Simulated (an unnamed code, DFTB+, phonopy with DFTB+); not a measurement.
**La3Al (Pm-3m): a ladder of cost for phonons**

Aim: how near do cheap force models come to DFT for the phonons of La3Al (Pm-3m)?

Program: the unnamed code. Level of theory: DFT PBEsol, scalar-relativistic, plane waves, PAW (first level). Results are calculated unless marked as measured.

## (1) Starting point

Symmetry: Pm-3m, No. 221, cubic system. Conventional cell: a = 4.977 Å, b = 4.977 Å, c = 4.977 Å, α = 90.00°, β = 90.00°, γ = 90.00°. Nearest to La lie 8 La at 3.52 Å and 4 Al at 3.52 Å. Nearest to Al lie 12 La at 3.52 Å. Farther neighbours are not listed.

## (2) A probe with smearing

A cheap run with smearing and empty bands tells whether the crystal has a gap, which sets the smearing width and the k meshes later on.

input.yaml

```yaml
crystal:
  lattice:
    - [4.97745203, 0.0, 0.0]
    - [0.0, 4.97745203, 0.0]
    - [0.0, 0.0, 4.97745203]
  atoms:
    - { symbol: La, position: [0.0, 0.5, 0.5] }
    - { symbol: La, position: [0.5, 0.5, 0.0] }
    - { symbol: La, position: [0.5, 0.0, 0.5] }
    - { symbol: Al, position: [0.0, 0.0, 0.0] }
kpoints:
  mp_grid: { grid: [4, 4, 4] }
hamiltonian:
  xc: pbesol
scf:
  occupations: { method: gaussian, width: 0.1 }
output:
  forces: true
  stress: true
  eigenvalues: true
```

Command:

```console
$ dft run input.yaml --threads 2 --pin off --max-ram 5120MiB --backend cpu --events-out ev --progress --plain --runs-dir out
```

Numbers of over 12 decimals in the logs are rounded to 6 here.

The program printed:

```text
Engine: dft, x86_64-unknown-linux-gnu
Pseudopotentials: kind: paw
Pseudopotential: La, paw, valence charge 11, recommended cutoff 420 eV (normal), La.paw
Pseudopotential: Al, paw, valence charge 3, recommended cutoff 420 eV (normal), Al.paw
Functional definition: PBEsol
  exchange = pbesol_x
  correlation = pbesol_c
Crystal: 4 atoms, lattice volume = 123.317 Å³
Basis set: ecut = 420 eV, 2469 PW (Γ), exchange–correlation on 72×72×72 points (8 copies of the dense FFT grid, shifted against one another)
Bands: 22, of which v1, the nominal top of the filled ones, is band 18 counted from 1 (17 counted from 0)
Symmetry: 48 space group operations
Space group: Pm-3m (ITA 221), of the structure as read, at distance tolerance 5.0e-5 Å
k-points: 10 of 64
Non-local potential: La, projectors of the file, l = 0: 3, l = 1: 2, l = 2: 2, l = 3: 3
Non-local potential: Al, projectors of the file, l = 0: 2, l = 1: 2, l = 2: 1
[...]
E_closure    = 0.000000  (closes the sum)
  Σ components = -19009.073127   (vs F -19009.073127, Δ=0.00e0)
--- Forces (eV/Å), atoms counted from 1 ---
  atom   1  La     0.00000000    -0.00000000    -0.00000000
  atom   2  La     0.00000000    -0.00000000     0.00000000
  atom   3  La     0.00000000    -0.00000000    -0.00000000
  atom   4  Al    -0.00000000     0.00000000     0.00000000
  max |Σ_I F_I| component: 1.11e-29 eV/Å
--- Stress (GPa, compression-positive) ---
       -2.178674       0.000000       0.000000
        0.000000      -2.178674      -0.000000
        0.000000       0.000000      -2.178674
  P = ⅓ Tr σ = -2.1787 GPa (-21.787 kbar)
--- Band table (eV; the first three rows and the last of 10) ---
  k-point 0: bands = [... 14 lower, 9.6452, 9.6452, 9.7259, 9.7259, 9.7259, 11.5600, 11.5600, 11.5600]
  k-point 1: bands = [... 14 lower, 9.1908, 9.9033, 9.9494, 9.9494, 10.2730, 11.4632, 11.5042, 11.5042]
  k-point 2: bands = [... 14 lower, 9.4882, 10.0385, 10.0385, 10.1457, 11.2681, 11.6131, 11.8820, 11.9976]
  k-point 9: bands = [... 14 lower, 9.5572, 9.5572, 11.1037, 11.1037, 11.1037, 12.0047, 12.2322, 12.2322]
[key lines of the parts left out:]
SCF converged after 6 iterations
Free energy (F): -19009.073127 eV
Fermi energy:    10.713153 eV
```

Wall time 0.97 s (2 threads of Intel Xeon Platinum 8488C (Sapphire Rapids), shared host); peak memory 0.44 GiB; 1.8 s of CPU time.

Numbers from this step:

| Quantity | Value |
| --- | --- |
| pressure | -2.179 GPa |
| volume per atom | 30.83 Å³ |
| gap on the k-mesh | 0 eV |

No gap opens on this mesh, so smearing is kept; the start stands at -2.2 GPa.

## (3) Relaxation

Harmonic phonons need atoms free of forces, and the cell at zero pressure is wanted, so the reference level first brings cell and atoms to rest.

Edit input.yaml of step 2 so:

```diff
@@ -11,3 +11,3 @@
 kpoints:
-  mp_grid: { grid: [4, 4, 4] }
+  mp_grid: { grid: [8, 8, 8] }
 hamiltonian:
@@ -20 +20,10 @@
   eigenvalues: true
+  write_density: true
+  write_potential: true
+  elf: true
+  volumetric_format: npy
+relax:
+  adjacent_minimum: "off"
+  f_tol: 0.005
+  max_steps: 80
+  cell: { stress_tol: 0.05 }
```

The program printed:

```text
[...]
Crystal: 4 atoms, lattice volume = 123.317 Å³
Basis set: ecut = 420 eV, 2469 PW (Γ), exchange–correlation on 72×72×72 points (8 copies of the dense FFT grid, shifted against one another)
Bands: 22, of which v1, the nominal top of the filled ones, is band 18 counted from 1 (17 counted from 0)
Symmetry: 48 space group operations
[...]
k-points: 35 of 512
[...]
SCF iter   1: F=—  HF=-19009.128699 eV  |F-HF|=—  |Δ(HF+E_count)|=         —  Δρ=4.89e-3  dr2=6.47e-2  ethr=1.77e-3  ⟨swp⟩=5.1  Hψ=3856  notcnv=0
[...]
SCF iter   6: F=-19009.112371 eV  HF=-19009.112371 eV  |F-HF|=1.57e-9  |Δ(HF+E_count)|=   7.07e-8  Δρ=4.47e-6  dr2=1.34e-8  ethr=2.78e-10  ⟨swp⟩=13.5  Hψ=6715  notcnv=0
SCF 1 converged in 6 iterations: F = -19009.112371 eV  dr2 = 1.34e-8
[...]
relax step   1: F+E_penalty+E_count = -19009.11237144 eV  Δ(F+E_penalty+E_count) = +0.000e0 eV  max|allowed force component| = 5.465e-30 eV/Å  Δτ_max = 0.0000 Å  P = -2.201 GPa  Ω = 123.317 Å³  (6 SCF iters, dr2 threshold 1.00e-7 eV, accepted)
[...]
relax step   2: F+E_penalty+E_count = -19009.16087158 eV  Δ(F+E_penalty+E_count) = -4.850e-2 eV  max|allowed force component| = 6.122e-31 eV/Å  Δτ_max = 0.0000 Å  P = +0.152 GPa  Ω = 116.188 Å³  energy of the carried Pulay correction = +3.982e-4 eV  (5 SCF iters, dr2 threshold 4.00e-7 eV, accepted)
[...]
relax step   4: F+E_penalty+E_count = -19009.16074703 eV  Δ(F+E_penalty+E_count) = +2.896e-4 eV  max|allowed force component| = 1.268e-30 eV/Å  Δτ_max = 0.0000 Å  P = -0.015 GPa  Ω = 116.624 Å³  stress off target by 1.51e-2 GPa  SCF on the basis re-selected at this cell (its energy is not comparable with the rows above)  (5 SCF iters)
basis re-selected at this cell: Δ(F+E_penalty+E_count) = +2.896e-4 eV, ΔP = -0.003 GPa vs the last step (what re-selecting the basis moved, of the pressure what is left beyond the Pulay correction that the steps carried, after the strain that the cell walked since its last selection, with what the two solves' SCF thresholds leave and, on support functions, any second-order correction that the steps lacked; it is no m [...]
SCF converged after 5 iterations
Free energy (F): -19009.160747 eV
[...]
Internal energy: -19009.127559 eV  (E = F + TS)
E sigma→0 (E₀):  -19009.144153 eV
Entropy (-TS):   -0.033188 eV (-8.297 meV/atom)
Fermi energy:    11.460679 eV
[...]
--- Stress (GPa, compression-positive) ---
       -0.015062      -0.000000       0.000000
       -0.000000      -0.015062      -0.000000
        0.000000      -0.000000      -0.015062
  P = ⅓ Tr σ = -0.0151 GPa (-0.151 kbar)
--- Band table (eV; the first three rows and the last of 35) ---
  k-point 0: bands = [... 14 lower, 10.2571, 10.2571, 10.3377, 10.3377, 10.3377, 12.3217, 12.3217, 12.3217]
  k-point 1: bands = [... 14 lower, 10.1780, 10.3882, 10.4255, 10.4255, 10.4351, 12.2206, 12.2634, 12.2634]
  k-point 2: bands = [... 14 lower, 9.8320, 10.5259, 10.6037, 10.6037, 10.9319, 12.2155, 12.2499, 12.2499]
  k-point 34: bands = [... 14 lower, 10.2792, 10.2792, 11.9062, 11.9062, 11.9062, 12.7817, 12.9936, 12.9936]
--- Relaxed structure (3 steps of the walk, 3 accepted, 1 SCFs on fresh bases) ---
  F+E_penalty+E_count = -19009.16074703 eV   max|allowed force component| = 1.268e-30 eV/Å   (the final SCF, on the basis selected at the relaxed cell)
  cell:  # Å, volume = 116.6239 Å³
    - [4.885727, 0, 0]
    - [0, 4.885727, 0.0]
    - [0, 0.0, 4.885727]
  atoms:
    - { symbol: La, position: [0, 0.5, 0.5] }
    - { symbol: La, position: [0.5, 0.5, 0] }
    - { symbol: La, position: [0.5, 0, 0.5] }
    - { symbol: Al, position: [0, 0, 0] }
```

Wall time 12 s (2 threads); peak memory 0.52 GiB; 24 s of CPU time.

Step by step:

```csv
step,energy less that of the first step (eV),largest force component (eV/Å),pressure (GPa),volume (Å³)
1,0.0000,0.0000,-2.20,123.32
2,-0.0485,0.0000,0.15,116.19
3,-0.0487,0.0000,-0.01,116.62
4*,-0.0484,0.0000,-0.02,116.62
```

Relaxation steps marked * repeat the geometry before them on a plane-wave basis chosen anew for their cell, so energy and pressure can jump there.

The run keeps the 48 symmetry operations that it works with, so distortions that break them were not tested.

```csv
"conventional cell, symmetrised",before,after,change
a (Å),4.977,4.886,-1.8 %
b (Å),4.977,4.886,-1.8 %
c (Å),4.977,4.886,-1.8 %
volume (Å³/atom),30.83,29.16,-5.4 %
```

The relaxed structure:

```xyz
4
Lattice="4.8857 0.0000 0.0000 0.0000 4.8857 0.0000 0.0000 0.0000 4.8857" Properties=species:S:1:pos:R:3 pbc="T T T"
La    0.0000    2.4429    2.4429
La    2.4429    2.4429    0.0000
La    2.4429    0.0000    2.4429
Al    0.0000    0.0000    0.0000
```

Worked out from the results:

```yaml
pressure: -0.01506 GPa
volume_per_atom: 29.16 Å³
```

## (4) Tight relaxation

Linear response wants forces and stress near zero, so the relaxation is tightened. Mesh or smearing change with it, which can move the cell a little.

input.yaml

```yaml
crystal:
  lattice:
    - [4.8857267525, 0.0, 0.0]
    - [0.0, 4.8857267525, 0.0]
    - [0.0, 0.0, 4.8857267525]
  atoms:
    - { symbol: La, position: [0.0, 0.5, 0.5] }
    - { symbol: La, position: [0.5, 0.5, 0.0] }
    - { symbol: La, position: [0.5, 0.0, 0.5] }
    - { symbol: Al, position: [0.0, 0.0, 0.0] }
kpoints:
  mp_grid: { grid: [8, 8, 8] }
hamiltonian:
  xc: pbesol
scf:
  occupations: { method: methfessel_paxton, width: 0.15 }
output:
  forces: true
  stress: true
  eigenvalues: true
relax:
  adjacent_minimum: "off"
  f_tol: 0.001
  max_steps: 60
  cell: { stress_tol: 0.01 }
```

The program printed:

```text
[...]
Crystal: 4 atoms, lattice volume = 116.624 Å³
Basis set: ecut = 420 eV, 2301 PW (Γ), exchange–correlation on 72×72×72 points (8 copies of the dense FFT grid, shifted against one another)
Bands: 22, of which v1, the nominal top of the filled ones, is band 18 counted from 1 (17 counted from 0)
Symmetry: 48 space group operations
[...]
k-points: 35 of 512
[...]
SCF iter   1: F=—  HF=-19009.163014 eV  |F-HF|=—  |Δ(HF+E_count)|=         —  Δρ=5.04e-3  dr2=6.49e-2  ethr=1.77e-3  ⟨swp⟩=5.0  Hψ=3865  notcnv=0
[...]
SCF iter   6: F=-19009.146565 eV  HF=-19009.146565 eV  |F-HF|=1.26e-9  |Δ(HF+E_count)|=   9.63e-8  S|Δr|=    0.00e0  Δρ=3.57e-6  dr2=1.07e-8  ethr=2.78e-10  ⟨swp⟩=8.9  Hψ=3898  notcnv=0
SCF 1 converged in 6 iterations: F = -19009.146565 eV  dr2 = 1.07e-8
[...]
relax step   1: F+E_penalty+E_count = -19009.14656455 eV  Δ(F+E_penalty+E_count) = +0.000e0 eV  max|allowed force component| = 6.516e-30 eV/Å  Δτ_max = 0.0000 Å  P = -0.037 GPa  Ω = 116.624 Å³  (6 SCF iters, dr2 threshold 1.00e-7 eV, accepted)
[...]
relax step   2: F+E_penalty+E_count = -19009.14658224 eV  Δ(F+E_penalty+E_count) = -1.769e-5 eV  max|allowed force component| = 2.562e-30 eV/Å  Δτ_max = 0.0000 Å  P = +0.006 GPa  Ω = 116.511 Å³  energy of the carried Pulay correction = +6.610e-6 eV  (4 SCF iters, dr2 threshold 3.39e-9 eV, accepted)
[...]
relax step   3: F+E_penalty+E_count = -19009.14657612 eV  Δ(F+E_penalty+E_count) = +6.120e-6 eV  max|allowed force component| = 1.551e-30 eV/Å  Δτ_max = 0.0000 Å  P = +0.005 GPa  Ω = 116.511 Å³  stress off target by 5.42e-3 GPa  SCF on the basis re-selected at this cell (its energy is not comparable with the rows above)  (5 SCF iters)
[...]
SCF converged after 5 iterations
Stability not checked: this state was not tested for a lower state beside it, because cold or Methfessel-Paxton smearing, or corrected tetrahedra, fill the levels in a way that the test cannot read (fill_not_monotonic; see scf.lower_state_search)
Free energy (F): -19009.146576 eV
[...]
Internal energy: -19009.137265 eV  (E = F + TS)
E sigma→0 (E₀):  -19009.144248 eV
Entropy (-TS):   -0.009311 eV (-2.328 meV/atom)
Fermi energy:    11.475268 eV
[...]
--- Stress (GPa, compression-positive) ---
        0.005418      -0.000000       0.000000
       -0.000000       0.005418       0.000000
        0.000000       0.000000       0.005418
  P = ⅓ Tr σ = 0.0054 GPa (0.054 kbar)
--- Band table (eV; the first three rows and the last of 35) ---
  k-point 0: bands = [... 14 lower, 10.2684, 10.2684, 10.3484, 10.3484, 10.3484, 12.3350, 12.3350, 12.3350]
  k-point 1: bands = [... 14 lower, 10.1895, 10.3989, 10.4365, 10.4365, 10.4466, 12.2339, 12.2765, 12.2765]
  k-point 2: bands = [... 14 lower, 9.8437, 10.5368, 10.6153, 10.6153, 10.9440, 12.2288, 12.2629, 12.2629]
  k-point 34: bands = [... 14 lower, 10.2917, 10.2917, 11.9204, 11.9204, 11.9204, 12.7938, 13.0072, 13.0072]
--- Relaxed structure (2 steps of the walk, 2 accepted, 1 SCFs on fresh bases) ---
[...]
cell:  # Å, volume = 116.5110 Å³
    - [4.884149, 0, 0]
    - [0, 4.884149, 0.0]
    - [0, 0.0, 4.884149]
  atoms:
    - { symbol: La, position: [0, 0.5, 0.5] }
    - { symbol: La, position: [0.5, 0.5, 0] }
    - { symbol: La, position: [0.5, 0, 0.5] }
    - { symbol: Al, position: [0, 0, 0] }
```

Wall time 8.2 s (2 threads); peak memory 0.5 GiB; 16 s of CPU time.

Little changed from the start: no atom moved by 0.005 Å and no cell edge by 0.1 %.

Numbers from this step:

| Item | Value |
| --- | --- |
| pressure | 0.005418 GPa |
| volume per atom | 29.13 Å³ |

The pressure is down to 0.005 GPa, small enough for phonons.

## (5) Linear response in the unnamed code

Linear response needs no supercell and no finite shift, so it serves as the reference.

input.yaml

```yaml
crystal:
  lattice:
    - [4.884149329, 0.0, 0.0]
    - [0.0, 4.884149329, 0.0]
    - [0.0, 0.0, 4.884149329]
  atoms:
    - { symbol: La, position: [0.0, 0.5, 0.5] }
    - { symbol: La, position: [0.5, 0.5, 0.0] }
    - { symbol: La, position: [0.5, 0.0, 0.5] }
    - { symbol: Al, position: [0.0, 0.0, 0.0] }
kpoints:
  mp_grid: { grid: [8, 8, 8] }
hamiltonian:
  xc: pbesol
scf:
  occupations: { method: methfessel_paxton, width: 0.15 }
output:
  eigenvalues: true
phonons:
  method: dfpt
  qmesh: [2, 2, 2]
  temperatures: { t_max: 1000, t_step: 50 }
  qpath:
    path:
      - [[0.0, 0.0, 0.0], [0.0, 0.5, 0.0], [0.5, 0.5, 0.0], [0.0, 0.0, 0.0], [0.5, 0.5, 0.5], [0.0, 0.5, 0.0]]
      - [[0.5, 0.5, 0.5], [0.5, 0.5, 0.0]]
    npoints: 12
```

The program printed:

```text
[...]
Crystal: 4 atoms, lattice volume = 116.511 Å³
Basis set: ecut = 420 eV, 2301 PW (Γ), exchange–correlation on 72×72×72 points (8 copies of the dense FFT grid, shifted against one another)
Bands: 22, of which v1, the nominal top of the filled ones, is band 18 counted from 1 (17 counted from 0)
Symmetry: 48 space group operations
k-points: 35 of 512
[...]
SCF iter   1: F=—  HF=-19009.163209 eV  |F-HF|=—  |Δ(HF+E_count)|=         —  Δρ=5.03e-3  dr2=6.46e-2  ethr=1.77e-3  ⟨swp⟩=5.0  Hψ=8258  notcnv=0
automatic band count: the SCF goes on with 26 bands, as 22 were too few: they end inside the smearing window of the response
[...]
SCF iter   2: F=—  HF=-19009.152196 eV  |F-HF|=—  |Δ(HF+E_count)|=   1.10e-2  S|Δr|=    0.00e0  Δρ=3.06e-3  dr2=2.39e-2  ethr=1.79e-4  ⟨swp⟩=1.0  Hψ=1190  notcnv=0
[...]
SCF iter   9: F=-19009.146576 eV  HF=-19009.146576 eV  |F-HF|=3.64e-12  |Δ(HF+E_count)|=  7.28e-12  S|Δr|=    0.00e0  Δρ=2.07e-8  dr2=2.21e-13  ethr=1.00e-12  ⟨swp⟩=13.1  Hψ=5077  notcnv=0
SCF 1 converged in 9 iterations: F = -19009.146576 eV  dr2 = 2.21e-13
[...]
SCF iter   4: F=-19009.146576 eV  HF=-19009.146576 eV  |F-HF|=1.09e-11  |Δ(HF+E_count)|=  3.64e-12  S|Δr|=    0.00e0  Δρ=5.42e-8  dr2=7.52e-12  ethr=1.00e-12  ⟨swp⟩=1.0  Hψ=1680  notcnv=0
SCF 2 converged in 4 iterations: F = -19009.146576 eV  dr2 = 7.52e-12
[...]
phonons: the bands overlap, so this run is a metal and interpolates without the dipole-dipole term. If the crystal is really an insulator or semiconductor, its LO-TO splitting is missing
NSCF: frozen V_eff on 35 k-points
[...]
DFPT response loops at q = (0, 0, 0) (fractional): preconditioner auto → Kerker (q_TF=auto, 2.243 Å⁻¹) (partly filled bands, converged f_vac=0.000); β = 1.00, the filter's whole step (`scf.mixing.beta` (0.50) is not read by the response loops under this deck's `scf.mixing.preconditioner`; to damp them name `kerker` or `kerker_dos`, under which they read `scf.mixing.beta`, and type it under 1.00, their step now; both keys bind the ground state too); Broyden in place of MSR1
[...]
SCF converged after 9 iterations
[...]
Free energy (F): -19009.146576 eV
[...]
Internal energy: -19009.137265 eV  (E = F + TS)
E sigma→0 (E₀):  -19009.144248 eV
Entropy (-TS):   -0.009311 eV (-2.328 meV/atom)
Fermi energy:    11.475268 eV
[...]
--- Band table (eV; the first three rows and the last of 35) ---
  k-point 0: bands = [... 14 lower, 10.2684, 10.2684, 10.3484, 10.3484, 10.3484, 12.3350, 12.3350, 12.3350, ... 4 higher]
  k-point 1: bands = [... 14 lower, 10.1895, 10.3989, 10.4365, 10.4365, 10.4466, 12.2339, 12.2765, 12.2765, ... 4 higher]
  k-point 2: bands = [... 14 lower, 9.8437, 10.5368, 10.6153, 10.6153, 10.9440, 12.2288, 12.2629, 12.2629, ... 4 higher]
  k-point 34: bands = [... 14 lower, 10.2917, 10.2917, 11.9204, 11.9204, 11.9204, 12.7938, 13.0072, 13.0072, ... 4 higher]
--- Phonons (Γ-DFPT): 3 representative perturbations + reference (Σ response iterations 9) ---
  ASR residual: 4.596e-5 → 0.000e0 eV/Å²; symmetrization residual: 7.098e-7 eV/Å²
  ASR residual per site (eV/Å²): 4.60e-5 4.60e-5 4.60e-5 3.38e-5
  Γ frequencies (cm⁻¹): 0.00 0.00 0.00 25.10 25.10 25.10 94.81 94.81 94.81 156.37 156.37 156.37
--- Phonons (arbitrary-q DFPT): 4 irreducible q on the 2×2×2 mesh ---
  q = [0.0000, 0.0000, 0.0000] (star 1, of the zone-centre solve; hermiticity 4.50e-7, symmetrization 1.96e-12): 0.00 0.00 0.00 25.10 25.10 25.10 94.81 94.81 94.81 156.37 156.37 156.37
  q = [0.0000, 0.0000, -0.5000] (star 3, 7 solved perturbations in 775 linear systems a pass and spin channel, the states on 125 of 512 k-point pairs; hermiticity 3.39e-7, symmetrization 6.37e-13): 28.56 37.83 56.95 56.95 61.35 61.35 62.52 62.52 81.78 177.29 177.29 183.95
[...]
sum rule: each row above includes the acoustic sum rule's correction from the zone centre's row sums; it moved no ω² by more than (0.58 cm⁻¹)²
  mesh force constants: q→R imaginary residual 1.13e-17; ASR residual 4.596e-5 → 0.000e0 eV/Å²; symmetrization residual 2.665e-15 eV/Å²
  interpolated dispersion: 74 rows × 12 modes
  density of states and harmonic sums: on the 14×14×14 q-mesh, interpolated from the force constants of a 2×2×2 supercell (no non-analytic term)
  largest difference from the sums on the solved wave vectors: F 6.88e-2 eV, S 1.01e-4 and C_V 3.22e-5 eV/K
  zero-point energy: 0.065369 eV/cell   skipped modes (ω ≤ 0): 3   left out of the sums: 9.11e-5 of the cell's modes: C_V's classical limit lies that fraction below 3 k_B per atom; for a crystal, a wire or a layer, F and S can be off by more, and a phonons.interpolated_qmesh denser along its periods is the remedy for the sampling
```

Wall time 4.9 min (2 threads); peak memory 1.4 GiB; 9.6 min of CPU time.

Numbers from this step:

```yaml
sum_rule_residual_before_enforcement: 4.60e-5 eV/Å²
lowest_frequency_on_the_path: 0 cm⁻¹
share_of_modes_beyond_3i_cm_minus1_on_the_dense_interpolated_mesh: 0
mean_frequency: 87.9 cm⁻¹
debye_temperature_second_moment: 190 K
logarithmic_mean_frequency: 74.8 cm⁻¹
highest_optical_zone_centre_mode_no_lo_to_term: 156.4 cm⁻¹
lowest_optical_zone_centre_mode: 25.1 cm⁻¹
lowest_mode_on_the_q_mesh_acoustic_ones_at_the_zone_centre_apart: 22.34 cm⁻¹
zero_point_energy_per_atom: 16.34 meV
heat_capacity_at_300_k: 24.45 J/(mol atoms K)
vibrational_entropy_at_300_k: 50.76 J/(mol atoms K)
```

Frequencies (cm⁻¹) at each irreducible wavevector; negative means imaginary. Frequencies by wavevector:

```csv
q (fractions),star,mode 1,mode 2,mode 3,mode 4,mode 10,mode 11,mode 12
0 0 0,1,0,0,0,25.1,156.4,156.4,156.4
0 0 -0.5,3,28.56,37.83,56.95,56.95,177.3,177.3,183.9
0 -0.5 -0.5,3,28.33,50.22,57.01,69.63,179.7,179.7,189.4
-0.5 -0.5 -0.5,1,22.34,22.34,42.72,42.72,152.3,152.3,152.3
```

No LO-TO term; unit eigenvectors of the mass-weighted matrix. The modes at Γ (shares of kinetic energy by element, %):

```csv
mode,frequency (cm⁻¹),symmetry,La %,Al %
1,0.0,T1u,94,6
2,0.0,T1u,94,6
3,0.0,T1u,94,6
4,25.1,T2u,100,0
5,25.1,T2u,100,0
6,25.1,T2u,100,0
7,94.8,T1u,98,2
8,94.8,T1u,98,2
9,94.8,T1u,98,2
10,156.4,T1u,8,92
11,156.4,T1u,8,92
12,156.4,T1u,8,92
```

Displacements in mode 4 (25.1 cm⁻¹), the largest set to 1:
```
La1  0.00  0.14 -1.00
La2 -0.07 -0.14  0.00
La3  0.07  0.00  1.00
Al4  0.00  0.00  0.00
```

Displacements in mode 9 (94.8 cm⁻¹), the largest set to 1:
```
La1  0.00 -0.46 -0.11
La2  0.00 -0.46  0.23
La3  0.00  1.00 -0.11
Al4  0.00 -0.39 -0.09
```

The lowest mode on the 2×2×2 mesh, acoustic ones at Γ apart, lies at 22 cm⁻¹.

[end of part 1 of 3]

[Host names and launcher messages were left out of these logs when they were recorded.]

[Logs are printed without paths, hosts, clocks, repeated set-up lines and the standing remarks that a program may print on its own settings, such as how far it seeks lower states.]

[Hosts, paths, dates, database ids (printed as entryN), source tags and the programs' standing remarks are cut or masked in the printed files.]
